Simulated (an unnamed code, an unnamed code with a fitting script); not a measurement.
Planning a run of the unnamed code on CaF2 (Fluorite). The input:

```yaml
crystal:
  lattice:
    - [0.0, 2.731, 2.731]
    - [2.731, 0.0, 2.731]
    - [2.731, 2.731, 0.0]
  atoms:
    - { symbol: Ca, position: [0.0, 0.0, 0.0] }
    - { symbol: F, position: [0.25, 0.25, 0.25] }
    - { symbol: F, position: [0.75, 0.75, 0.75] }
kpoints:
  mp_grid: { grid: [5, 5, 5] }
hamiltonian:
  xc: lda
  pseudopotentials: { kind: paw, source: dft, frozen_core: stored }
scf:
  occupations: { method: fixed }
  lower_state_search: "off"
  convergence: { dr2_threshold: 1.0e-09 }
output:
  embedding: [{ level: hf }]
basis:
  ecutwfc: 1000
```

```sh
dft run input.yaml --threads 8 --pin off --max-ram 18432MiB --backend cpu --events-out ev --progress --plain --runs-dir out
```

Question: How long will it take on 8 threads of Arm Neoverse V2, shared host, and how much memory?

It took 26 s; on shared hardware allow 13 s to 52 s. Peak host memory was 0.55 GiB.

[Paths, hosts, dates, memory and timing lines, banners, echoed tables and standing remarks are left out of the program output.]

[Logs are printed without paths, hosts, clocks, repeated set-up lines and the standing remarks that a program may print on its own settings, such as how far it seeks lower states.]

[Runs of the session that timed out or met a known fault of the program may be left out.]

[Hosts, paths, dates, database ids (printed as entryN), source tags and the programs' standing remarks are cut or masked in the printed files.]
